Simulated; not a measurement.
## VS2: parallel and opposed starts: cost of one run

PBEsol with U = 3.2 eV on V d; plane-wave spin-polarised DFT, collinear, PAW, self-consistent single point; PAW set soft_1. The cell holds 6 atoms.

To compare like with like, the orbital state of the lowest run so far is carried over.

The cell is doubled to 6 atoms to hold this order.

Contents of input.yaml:

```yaml
crystal:
  lattice:
    - [3.2696652275, 0.0, 0.0]
    - [-3.2696652276, 5.6632262978, 0.0]
    - [-1.6348326138, 2.8316131489, 5.93307177]
  atoms:
    - { symbol: V, position: [0.0, 0.0, 0.0], spin: 2.0 }
    - { symbol: V, position: [0.0, 0.5, 0.0], spin: -2.0 }
    - { symbol: S, position: [0.66666667, 0.786355, 0.76062333] }
    - { symbol: S, position: [0.66666667, 0.286355, 0.76062333] }
    - { symbol: S, position: [0.33333333, 0.213645, 0.23937667] }
    - { symbol: S, position: [0.33333333, 0.713645, 0.23937667] }
magnetization:
  spin_polarized: true
kpoints:
  mp_grid: { grid: [10, 5, 10] }
hamiltonian:
  xc: pbesol
  hubbard:
    occupation_matrices:
      a0_more:
        matrix:
          - [0.2682, 0.0452, -0.0261, 0.0204, -0.0354]
          - [0.0452, 0.5818, 0.0265, -0.0738, -0.0831]
          - [-0.0261, 0.0265, 0.6124, -0.1683, -0.0738]
          - [0.0204, -0.0738, -0.1683, 0.6612, 0.1746]
          - [-0.0354, -0.0831, -0.0738, 0.1746, 0.4595]
      a0_less:
        matrix:
          - [0.1206, 0.0009, -0.0005, -0.002, 0.0034]
          - [0.0009, 0.2836, -0.0014, 0.0057, 0.1073]
          - [-0.0005, -0.0014, 0.282, 0.1139, 0.0057]
          - [-0.002, 0.0057, 0.1139, 0.1861, -0.0055]
          - [0.0034, 0.1073, 0.0057, -0.0055, 0.1924]
    sites:
      - { site: 0, l: d, u_eff: 3.2, starting_ns: [{ spin: up, occupation_matrix: a0_more }, { spin: down, occupation_matrix: a0_less }] }
      - { site: 1, l: d, u_eff: 3.2, starting_ns: [{ spin: up, occupation_matrix: a0_less }, { spin: down, occupation_matrix: a0_more }] }
    projectors: ortho-atomic
  pseudopotentials: { kind: paw, paw: { folder: soft_1 }, xc_functional: pbe }
scf:
  occupations: { method: fermi_dirac, width: 0.05 }
  lower_state_search: "off"
checkpoint:
  write: ground.run
  compress: false
  write_wavefunctions: false
  write_every: 100000
```

The run is started by

```console
> dft run input.yaml --threads 4 --pin off --max-ram 8192MiB --backend cpu --events-out ev --progress --plain --runs-dir out
```

The cutoff in use is 420 eV. For reference, a run of the same kind (6 atoms, 152 k-points, 33 bands, 2,143 plane waves and two spins; 29 SCF cycles) took 34 s and 1.1 GiB on the same hardware.

**Question.** How long does this run take on 4 threads of Arm Neoverse V2, shared host, and how much memory does it need?

A cutoff of 420 eV is a sphere of radius 10.5 Å⁻¹, so a cell of 110 Å³ holds about V·G³/6π² = 2,147 plane waves. Symmetry cuts the 10×5×10 mesh from 500 to 252 points. The run has 252 k-points, 33 bands, 2,147 plane waves and two spins. Taking the work of a cycle as k-points × spins × bands × plane waves, that is 1.7 times the reference, or 57 s at the reference's 29 cycles. The run needed 28 SCF cycles, which makes it about 55 s. One copy of the wavefunctions takes 0.53 GiB at 16 bytes a coefficient, against 0.32 GiB in the reference; grids, projectors and work arrays come on top. Measured: about 52 s, with a peak of 1.6 GiB. The estimate holds within 25 %.

[Logs and program files are shortened in this print: banners, set-up blocks, solver, clock and traceback lines can be left out without a mark of their own.]

[Logs are printed without paths, hosts, clocks, repeated set-up lines and the standing remarks that a program may print on its own settings, such as how far it seeks lower states.]

[Hosts, paths, dates, database ids (printed as entryN), source tags and the programs' standing remarks are cut or masked in the printed files.]

[Where a cell is said to come from a database of computed structures, the database is the Materials Project.]
